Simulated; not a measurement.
# Au in place of Ag at several sites of InAgP2S6(010) slab (80 atoms)

At which site of InAgP2S6(010) slab (80 atoms) does Au in place of Ag cost least, and what about the site decides it?

Calculated with an electronic-structure code; Kohn-Sham DFT, PBE, PAW (set soft_1), plane waves.

**1. Starting point**

The cell holds 80 atoms: 8 In, 8 Ag, 16 P and 48 S. Cell: a = 12.364 Å, b = 12.957 Å, c = 23.175 Å, α = 90.0°, β = 90.0°, γ = 90.0°. It derives from InAgP2S6 (P-31c, COD entry). P-31c (COD entry) InAgP2S6 (cell 6.182, 6.182, 12.96, 90, 90, 120), (010) slab of 2 repeat layers, 2 x 1 surface cells, 14 Å of vacuum; atoms within 3.21 Å of the bottom held; every coordinate displaced by a Gaussian of 0.05 Å. Vacuum lies along c.

Limits known from the start: Only the Γ point is sampled, in a cell whose shortest periodic width is 12 Å. 26 of the 80 atoms are held fixed where they were built.

**2. Single point at the start**

A single point comes first, to see the forces before anything moves.

input.yaml

```yaml
crystal:
  lattice:
    - [12.364, 0.0, 0.0]
    - [0.0, 12.957, 0.0]
    - [0.0, 0.0, 23.17475]
  atoms:
    - { symbol: In, position: [0.4867, 0.7501, 0.30946] }
    - { symbol: In, position: [0.47833, 0.24813, 0.30839] }
    - { symbol: Ag, position: [0.23684, 0.75451, 0.38719] }
    - { symbol: Ag, position: [0.48636, 0.24975, 0.4597] }
    - { symbol: P, position: [0.48676, 0.8422, 0.46595] }
    - { symbol: P, position: [0.48273, 0.66743, 0.46009] }
    - { symbol: P, position: [0.24265, 0.16796, 0.38632] }
    - { symbol: P, position: [0.23497, 0.33544, 0.39032] }
    - { symbol: S, position: [0.05747, 0.87805, 0.38977] }
    - { symbol: S, position: [0.32021, 0.87591, 0.30359] }
    - { symbol: S, position: [0.33161, 0.87607, 0.46591] }
    - { symbol: S, position: [0.14452, 0.61936, 0.46644] }
    - { symbol: S, position: [0.40796, 0.6167, 0.38653] }
    - { symbol: S, position: [0.15283, 0.6222, 0.30376] }
    - { symbol: S, position: [0.15807, 0.12368, 0.46382] }
    - { symbol: S, position: [0.16038, 0.12055, 0.31697] }
    - { symbol: S, position: [0.39415, 0.1181, 0.37923] }
    - { symbol: S, position: [0.08296, 0.37692, 0.38072] }
    - { symbol: S, position: [0.30927, 0.36679, 0.46053] }
    - { symbol: S, position: [0.31645, 0.38124, 0.31389] }
    - { symbol: In, position: [0.23647, 0.7506, 0.54037] }
    - { symbol: In, position: [0.23331, 0.25073, 0.541] }
    - { symbol: Ag, position: [0.4899, 0.74418, 0.61772] }
    - { symbol: Ag, position: [0.24278, 0.24276, 0.69595] }
    - { symbol: P, position: [0.23314, 0.83746, 0.69342] }
    - { symbol: P, position: [0.2364, 0.66146, 0.69517] }
    - { symbol: P, position: [0.49405, 0.1608, 0.61236] }
    - { symbol: P, position: [0.486, 0.33945, 0.62035] }
    - { symbol: S, position: [0.30839, 0.88338, 0.62133] }
    - { symbol: S, position: [0.06487, 0.87821, 0.53993] }
    - { symbol: S, position: [0.07645, 0.87429, 0.69873] }
    - { symbol: S, position: [0.39468, 0.61865, 0.69408] }
    - { symbol: S, position: [0.16443, 0.61753, 0.62338] }
    - { symbol: S, position: [0.40159, 0.61399, 0.53431] }
    - { symbol: S, position: [0.41451, 0.11895, 0.69479] }
    - { symbol: S, position: [0.39843, 0.12422, 0.54665] }
    - { symbol: S, position: [0.14174, 0.12265, 0.61515] }
    - { symbol: S, position: [0.33218, 0.37658, 0.60836] }
    - { symbol: S, position: [0.06207, 0.37844, 0.68925] }
    - { symbol: S, position: [0.06935, 0.37936, 0.54873] }
    - { symbol: In, position: [0.99029, 0.74968, 0.31077] }
    - { symbol: In, position: [0.98502, 0.24944, 0.30993] }
    - { symbol: Ag, position: [0.73196, 0.75117, 0.38705] }
    - { symbol: Ag, position: [0.98636, 0.24734, 0.46523] }
    - { symbol: P, position: [0.98591, 0.83341, 0.46032] }
    - { symbol: P, position: [0.98745, 0.66245, 0.46394] }
    - { symbol: P, position: [0.74109, 0.16621, 0.3843] }
    - { symbol: P, position: [0.73623, 0.33501, 0.38615] }
    - { symbol: S, position: [0.56221, 0.88868, 0.39089] }
    - { symbol: S, position: [0.83071, 0.87592, 0.30763] }
    - { symbol: S, position: [0.83171, 0.88049, 0.46845] }
    - { symbol: S, position: [0.64785, 0.62523, 0.46749] }
    - { symbol: S, position: [0.91352, 0.6173, 0.38711] }
    - { symbol: S, position: [0.65277, 0.61665, 0.30282] }
    - { symbol: S, position: [0.66023, 0.11662, 0.45934] }
    - { symbol: S, position: [0.64678, 0.11258, 0.31582] }
    - { symbol: S, position: [0.89237, 0.1213, 0.37835] }
    - { symbol: S, position: [0.58242, 0.38114, 0.38101] }
    - { symbol: S, position: [0.80593, 0.37882, 0.46145] }
    - { symbol: S, position: [0.82091, 0.37892, 0.31465] }
    - { symbol: In, position: [0.73614, 0.7511, 0.53862] }
    - { symbol: In, position: [0.73204, 0.25551, 0.54038] }
    - { symbol: Ag, position: [0.98476, 0.7472, 0.6177] }
    - { symbol: Ag, position: [0.73153, 0.25437, 0.69545] }
    - { symbol: P, position: [0.73852, 0.83935, 0.69423] }
    - { symbol: P, position: [0.7328, 0.66493, 0.69291] }
    - { symbol: P, position: [0.98936, 0.16075, 0.61722] }
    - { symbol: P, position: [0.97963, 0.33367, 0.61552] }
    - { symbol: S, position: [0.80991, 0.8827, 0.61758] }
    - { symbol: S, position: [0.56884, 0.87943, 0.53677] }
    - { symbol: S, position: [0.57235, 0.88202, 0.70018] }
    - { symbol: S, position: [0.895, 0.62576, 0.69734] }
    - { symbol: S, position: [0.66569, 0.62351, 0.61789] }
    - { symbol: S, position: [0.89804, 0.6163, 0.53435] }
    - { symbol: S, position: [0.91133, 0.12188, 0.6889] }
    - { symbol: S, position: [0.90788, 0.1141, 0.54514] }
    - { symbol: S, position: [0.65033, 0.12487, 0.613] }
    - { symbol: S, position: [0.82888, 0.37851, 0.61027] }
    - { symbol: S, position: [0.55527, 0.38364, 0.69201] }
    - { symbol: S, position: [0.57188, 0.38085, 0.54626] }
kpoints:
  mp_grid: { grid: [1, 1, 1] }
hamiltonian:
  xc: pbe
  pseudopotentials: { kind: paw, paw: { folder: soft_1 } }
scf:
  occupations: { method: gaussian, width: 0.05 }
output:
  forces: true
```

Launch:

```console
$ dft run input.yaml --threads 4 --pin off --max-ram 15872MiB --backend cpu --events-out ev --progress --plain --runs-dir out
```

Numbers of over 12 decimals in the logs are rounded to 6 here.

Log:

```text
Engine: dft, aarch64-unknown-linux-gnu
Pseudopotentials: kind: paw
Pseudopotential: In, paw, valence charge 13, recommended cutoff 420 eV (normal), soft_1/In.paw
Pseudopotential: Ag, paw, valence charge 19, recommended cutoff 420 eV (normal), soft_1/Ag.paw
Pseudopotential: P, paw, valence charge 5, recommended cutoff 420 eV (normal), soft_1/P.paw
Pseudopotential: S, paw, valence charge 6, recommended cutoff 420 eV (normal), soft_1/S.paw
Functional definition: PBE
  parameter kappa = 0.804
  parameter beta = 0.066725
  exchange = pbe_x(kappa = kappa, mu = beta*pi^2/3)
  correlation = pbe_c(beta = beta)
Crystal: 80 atoms, lattice volume = 3712.603 Å³
Basis set: ecut = 420 eV, 72567 PW (Γ), exchange–correlation on 180×180×320 points (8 copies of the dense FFT grid, shifted against one another)
Bands: 392, of which v1, the nominal top of the filled ones, is band 312 counted from 1 (311 counted from 0)
Symmetry: 1 space group operations
Space group: P1 (ITA 1), of the structure as read, at distance tolerance 1.5e-4 Å
k-points: 1
Non-local potential: In, projectors of the file, l = 0: 2, l = 1: 2, l = 2: 2, l = 3: 1
Non-local potential: Ag, projectors of the file, l = 0: 3, l = 1: 2, l = 2: 2, l = 3: 1
Non-local potential: P, projectors of the file, l = 0: 2, l = 1: 2, l = 2: 1
Non-local potential: S, projectors of the file, l = 0: 2, l = 1: 2, l = 2: 1
PAW form: soft (Blöchl's): semilocal exchange-correlation on the pseudo side does not see the compensation charge
PAW one-centre angular grid: In, 590 points (default); XC on 64 Gauss nodes
PAW one-centre angular grid: Ag, 590 points (default); XC on 64 Gauss nodes
PAW one-centre angular grid: P, 110 points (default); XC on 64 Gauss nodes
PAW one-centre angular grid: S, 110 points (default); XC on 64 Gauss nodes
Initial density: superposition of atomic densities (neutral atoms: chi_scale 0, normalization atom)
Initial wavefunctions: pseudopotential atomic-orbital guess
Functional: x = pbe(κ = 0.804, μ = 0.219515), c = pbe(β = 0.066725)
SCF iter   1: F=—  HF=-160921.019631 eV  |F-HF|=—  |Δ(HF+E_count)|=         —  Δρ=3.60e-2  dr2=8.24e1  ethr=3.10e-3  ⟨swp⟩=8.0  Hψ=2141  notcnv=0  defer=34
preconditioner: auto → LDOS  [insulator: Δε(μ)=0.066 eV  Ē_g=10.056 eV  σ=0.050 eV  W_gap=0.65  n_scr=524 (ndim 8)  ℏωp=14.4 eV  f_vac=0.478  D(μ)=31.71/eV (n_scr^D=124)  ε∞_Penn≈3.1  β→1.0]
SCF iter   2: F=—  HF=-160923.133399 eV  |F-HF|=—  |Δ(HF+E_count)|=    2.11e0  Δρ=2.99e-2  dr2=1.18e2  ethr=3.10e-3  ⟨swp⟩=5.0  Hψ=984  notcnv=0  defer=70
SCF iter   3: F=—  HF=-160908.922399 eV  |F-HF|=—  |Δ(HF+E_count)|=    1.42e1  Δρ=1.81e-2  dr2=2.74e1  ethr=3.10e-3  ⟨swp⟩=5.0  Hψ=778  notcnv=0  defer=68
SCF iter   4: F=—  HF=-160905.868438 eV  |F-HF|=—  |Δ(HF+E_count)|=    3.05e0  Δρ=1.19e-2  dr2=1.21e1  ethr=3.10e-3  ⟨swp⟩=3.0  Hψ=469  notcnv=0  defer=37
automatic band count: iteration 4 solves 361 bands in place of 392: the levels show a gap, and the empty bands left out lie too high to hold charge; the band table lists the bands solved (type scf.n_extra_bands for more)
SCF iter   5: F=—  HF=-160905.412047 eV  |F-HF|=—  |Δ(HF+E_count)|=   4.56e-1  Δρ=1.16e-2  dr2=1.64e1  ethr=1.93e-3  ⟨swp⟩=4.0  Hψ=634  notcnv=0  defer=68
automatic band count: iteration 5 solves 392 bands in place of 361: the levels no longer show a gap clear of their residuals, so the SCF keeps every band
SCF iter   6: F=—  HF=-160904.878866 eV  |F-HF|=—  |Δ(HF+E_count)|=   5.33e-1  Δρ=7.65e-3  dr2=6.34e0  ethr=1.93e-3  ⟨swp⟩=1.0  Hψ=451  notcnv=0  defer=68
SCF iter   7: F=—  HF=-160904.572933 eV  |F-HF|=—  |Δ(HF+E_count)|=   3.06e-1  Δρ=4.34e-3  dr2=2.10e0  ethr=1.02e-3  ⟨swp⟩=1.0  Hψ=324  notcnv=0  defer=68
SCF iter   8: F=—  HF=-160904.436982 eV  |F-HF|=—  |Δ(HF+E_count)|=   1.36e-1  Δρ=2.72e-3  dr2=5.03e-1  ethr=3.36e-4  ⟨swp⟩=2.0  Hψ=506  notcnv=0  defer=68
SCF iter   9: F=—  HF=-160904.387989 eV  |F-HF|=—  |Δ(HF+E_count)|=   4.90e-2  Δρ=1.75e-3  dr2=2.41e-1  ethr=8.06e-5  ⟨swp⟩=1.0  Hψ=451  notcnv=0  defer=68
SCF iter  10: F=—  HF=-160904.371882 eV  |F-HF|=—  |Δ(HF+E_count)|=   1.61e-2  Δρ=9.78e-4  dr2=7.56e-2  ethr=3.87e-5  ⟨swp⟩=2.0  Hψ=362  notcnv=0  defer=68
[...]
SCF iter  19: F=—  HF=-160904.366569 eV  |F-HF|=—  |Δ(HF+E_count)|=   4.51e-5  Δρ=3.17e-5  dr2=8.99e-5  ethr=3.03e-8  ⟨swp⟩=2.0  Hψ=336  notcnv=0  defer=68
SCF iter  20: F=—  HF=-160904.367666 eV  |F-HF|=—  |Δ(HF+E_count)|=   1.10e-3  Δρ=2.45e-5  dr2=4.18e-5  ethr=1.44e-8  ⟨swp⟩=2.0  Hψ=325  notcnv=0  defer=68
SCF iter  21: F=—  HF=-160904.367668 eV  |F-HF|=—  |Δ(HF+E_count)|=   1.10e-6  Δρ=1.55e-5  dr2=1.75e-5  ethr=6.70e-9  ⟨swp⟩=2.0  Hψ=415  notcnv=0  defer=68
SCF iter  22: F=—  HF=-160904.367669 eV  |F-HF|=—  |Δ(HF+E_count)|=   1.01e-6  Δρ=1.03e-5  dr2=6.99e-6  ethr=2.80e-9  ⟨swp⟩=2.0  Hψ=363  notcnv=0  defer=68
SCF iter  23: F=—  HF=-160904.367670 eV  |F-HF|=—  |Δ(HF+E_count)|=   1.37e-6  Δρ=5.67e-6  dr2=2.37e-6  ethr=1.12e-9  ⟨swp⟩=2.0  Hψ=470  notcnv=0  defer=68
SCF iter  24: F=—  HF=-160904.367671 eV  |F-HF|=—  |Δ(HF+E_count)|=   7.57e-7  Δρ=4.40e-6  dr2=1.42e-6  ethr=3.80e-10  ⟨swp⟩=3.0  Hψ=522  notcnv=0  defer=68
SCF iter  25: F=—  HF=-160904.367671 eV  |F-HF|=—  |Δ(HF+E_count)|=   2.73e-7  Δρ=2.83e-6  dr2=6.06e-7  ethr=2.27e-10  ⟨swp⟩=1.0  Hψ=324  notcnv=0  defer=68
SCF iter  26: F=—  HF=-160904.367671 eV  |F-HF|=—  |Δ(HF+E_count)|=   1.17e-8  Δρ=1.78e-6  dr2=2.68e-7  ethr=9.70e-11  ⟨swp⟩=2.0  Hψ=461  notcnv=0  defer=68
SCF iter  27: F=—  HF=-160904.367671 eV  |F-HF|=—  |Δ(HF+E_count)|=   6.11e-8  Δρ=1.45e-6  dr2=1.77e-7  ethr=4.29e-11  ⟨swp⟩=2.0  Hψ=512  notcnv=0  defer=68
SCF iter  28: F=-160904.367671 eV  HF=-160904.367671 eV  |F-HF|=7.88e-8  |Δ(HF+E_count)|=   4.07e-8  Δρ=6.81e-7  dr2=3.46e-8  ethr=1.60e-11  ⟨swp⟩=3.0  Hψ=1349  notcnv=0
SCF 1 converged in 28 iterations: F = -160904.367671 eV  dr2 = 3.46e-8
  greatest PAW one-centre occupation: 1.001 electrons in one spin orbital (limit 2), on the Ag atom at site 62 (counted from 0), in its partial waves of l = 0
SCF converged after 28 iterations
Free energy (F): -160904.367671 eV
Harris-Foulkes:  -160904.367671 eV  (|F-HF|=7.88e-8)
Internal energy: -160904.244163 eV  (E = F + TS)
E sigma→0 (E₀):  -160904.305917 eV
Entropy (-TS):   -0.123508 eV (-1.544 meV/atom)
Fermi energy:    0.009045 eV
--- Per-component energies (eV) ---
  E_band       = -7824.421882
  E_kinetic    = 11656.581172
  E_local      = -300284.006883  (includes V_loc(G=0)·N_el)
  E_nonlocal   = 5056.425159
  E_hartree    = 144895.586822
  E_xc         = -7812.378053
  E_vxc        = -7219.592097  (∫ρ·V_xc dr)
  E_paw        = -103472.351811  (= ΣΔE_a)
  E_vpaw       = -6824.994040  (= ΣTr[D̂ρ^β])
  E_aug_tail   = 0.004197  (compensation charges beyond the density's cutoff)
  E_ewald      = 89055.895234
  E_smearing   = -0.123508  (= −TS)
  E_closure    = 0.000000  (closes the sum)
  Σ components = -160904.367671   (vs F -160904.367671, Δ=0.00e0)
--- Forces (eV/Å), atoms counted from 1 ---
  atom   1  In     0.15754162    -0.00225425     0.29162878
  atom   2  In     0.42542858     0.29193785     0.57882286
  atom   3  Ag     0.03948793    -0.15199655    -0.97631408
  atom   4  Ag     0.24850099    -0.08131673     0.14822481
  atom   5  P      1.02557963    -0.84555834    -1.59152867
  atom   6  P      0.30348391    -0.53401697     0.50136583
  atom   7  P     -1.63991853    -0.87321568     0.88621763
  atom   8  P      0.49700066    -0.20642727    -3.05013436
  atom   9  S      1.12684524     0.96888689    -0.52540381
  atom  10  S      0.63024421    -1.45507966     0.06411678
  atom  11  S     -1.60579454     0.73891345     0.02260572
  atom  12  S      0.44969248    -0.00790017     0.00808796
  atom  13  S      0.17857362     0.09316506     0.62467381
  atom  14  S     -0.59119315     1.56786117     0.08665843
[...]
atom  79  S      0.47970379     0.03682588     0.94144038
  atom  80  S     -0.30067908     0.19311623    -0.30638710
  max |Σ_I F_I| component: 5.00e-5 eV/Å
```

Run time: 80 s. Hardware: 4 threads of Arm Neoverse V1, shared host; peak memory 4.2 GiB.

The r.m.s. force at the start is 0.81 eV/Å.

**3. Relaxation**

With the cell held, the atoms are moved downhill towards a nearby minimum.

input.yaml

```yaml
crystal:
  lattice:
    - [12.364, 0.0, 0.0]
    - [0.0, 12.957, 0.0]
    - [0.0, 0.0, 23.17475]
  atoms:
    [... the 80 atom lines of step 2 ...]
kpoints:
  mp_grid: { grid: [1, 1, 1] }
hamiltonian:
  xc: pbe
  pseudopotentials: { kind: paw, paw: { folder: soft_1 } }
scf:
  occupations: { method: gaussian, width: 0.05 }
output:
  forces: true
relax:
  f_tol: 0.05
  max_steps: 120
  constraints:
    - { sites: [0, 1, 2, 6, 7, 8, 9, 12, 13, 15, 16, 17, 19, 40, 41, 42, 46, 47, 48, 49, 52, 53, 55, 56, 57, 59], fix: xyz }
```

Log:

```text
[...]
Crystal: 80 atoms, lattice volume = 3712.603 Å³
Basis set: ecut = 420 eV, 72567 PW (Γ), exchange–correlation on 180×180×320 points (8 copies of the dense FFT grid, shifted against one another)
Bands: 392, of which v1, the nominal top of the filled ones, is band 312 counted from 1 (311 counted from 0)
Symmetry: 1 space group operations
[...]
k-points: 1
[...]
SCF iter   1: F=—  HF=-160921.019612 eV  |F-HF|=—  |Δ(HF+E_count)|=         —  Δρ=3.60e-2  dr2=8.24e1  ethr=3.10e-3  ⟨swp⟩=8.0  Hψ=2141  notcnv=0  defer=34
[...]
SCF iter  20: F=—  HF=-160904.367664 eV  |F-HF|=—  |Δ(HF+E_count)|=   8.83e-6  Δρ=3.08e-5  dr2=8.56e-5  ethr=2.13e-8  ⟨swp⟩=1.0  Hψ=324  notcnv=0  defer=68
SCF iter  21: F=-160904.367656 eV  HF=-160904.367668 eV  |F-HF|=1.20e-5  |Δ(HF+E_count)|=   3.74e-6  Δρ=1.59e-5  dr2=2.03e-5  ethr=1.00e-8  ⟨swp⟩=4.0  Hψ=1179  notcnv=0
SCF 1 converged in 21 iterations: F = -160904.367656 eV  dr2 = 2.03e-5
[...]
relax step   1: F+E_penalty+E_count = -160904.36765608 eV  Δ(F+E_penalty+E_count) = +0.000e0 eV  max|allowed force component| = 3.186e0 eV/Å  Δτ_max = 0.0000 Å  (21 SCF iters, dr2 threshold 6.25e-5 eV, accepted)
[...]
relax step   2: F+E_penalty+E_count = -160907.06187022 eV  Δ(F+E_penalty+E_count) = -2.694e0 eV  max|allowed force component| = 1.139e0 eV/Å  Δτ_max = 0.1926 Å  (12 SCF iters, dr2 threshold 1.00e-4 eV, accepted)
[...]
relax step   3: F+E_penalty+E_count = -160907.66382484 eV  Δ(F+E_penalty+E_count) = -6.020e-1 eV  max|allowed force component| = 4.982e-1 eV/Å  Δτ_max = 0.2000 Å  (12 SCF iters, dr2 threshold 8.11e-5 eV, accepted)
relax step   4: F+E_penalty+E_count = -160907.83743133 eV  Δ(F+E_penalty+E_count) = -1.736e-1 eV  max|allowed force component| = 1.806e-1 eV/Å  Δτ_max = 0.1252 Å  (14 SCF iters, dr2 threshold 3.17e-5 eV, accepted)
relax step   5: F+E_penalty+E_count = -160907.92846616 eV  Δ(F+E_penalty+E_count) = -9.103e-2 eV  max|allowed force component| = 2.504e-1 eV/Å  Δτ_max = 0.2000 Å  (13 SCF iters, dr2 threshold 4.29e-6 eV, accepted)
relax step   6: F+E_penalty+E_count = -160907.97623946 eV  Δ(F+E_penalty+E_count) = -4.777e-2 eV  max|allowed force component| = 1.591e-1 eV/Å  Δτ_max = 0.0723 Å  (10 SCF iters, dr2 threshold 8.24e-6 eV, accepted)
relax step   7: F+E_penalty+E_count = -160907.98422359 eV  Δ(F+E_penalty+E_count) = -7.984e-3 eV  max|allowed force component| = 7.945e-2 eV/Å  Δτ_max = 0.0260 Å  (8 SCF iters, dr2 threshold 1.02e-5 eV, accepted)
[...]
relax step   8: F+E_penalty+E_count = -160907.98570756 eV  Δ(F+E_penalty+E_count) = -1.484e-3 eV  max|allowed force component| = 3.343e-2 eV/Å  Δτ_max = 0.0511 Å  (13 SCF iters, accepted)
SCF converged after 13 iterations
Free energy (F): -160907.985708 eV
[...]
Internal energy: -160907.888210 eV  (E = F + TS)
E sigma→0 (E₀):  -160907.936959 eV
Entropy (-TS):   -0.097498 eV (-1.219 meV/atom)
Fermi energy:    -0.008473 eV
[...]
Σ components = -160907.985708   (vs F -160907.985708, Δ=0.00e0)
--- Forces (eV/Å), atoms counted from 1 ---
  atom   1  In     0.12292013    -0.04653271     0.30172017
  atom   2  In     0.35374235     0.24738949     0.73713494
  atom   3  Ag     0.00487736    -0.09802606    -1.17173749
  atom   4  Ag     0.00471353    -0.01234382     0.00246234
[...]
atom  80  S      0.00043096     0.00789893     0.00084968
  max |Σ_I F_I| component: 1.74e-5 eV/Å
--- Relaxed structure (8 steps of the walk, 8 accepted, 0 SCFs on fresh bases) ---
  F+E_penalty+E_count = -160907.98570756 eV   max|allowed force component| = 3.343e-2 eV/Å
  atoms:
    - { symbol: In, position: [0.4867, 0.750100, 0.30946] }
    - { symbol: In, position: [0.47833, 0.248130, 0.308390] }
    - { symbol: Ag, position: [0.23684, 0.754510, 0.387190] }
    - { symbol: Ag, position: [0.491891, 0.247476, 0.463937] }
[...]
- { symbol: S, position: [0.578346, 0.372786, 0.548983] }
```

Run time: 5.6 min. Hardware: 4 threads; peak memory 4.3 GiB; 22 min of CPU time.

The relaxation converged after 8 steps, 3.62 eV below its start, with a largest force component of 0.033 eV/Å on the free atoms.

(Part 1 of 3 ends here.)

[Logs are printed without paths, hosts, clocks, repeated set-up lines and the standing remarks that a program may print on its own settings, such as how far it seeks lower states.]

[Hosts, paths, dates, database ids (printed as entryN), source tags and the programs' standing remarks are cut or masked in the printed files.]
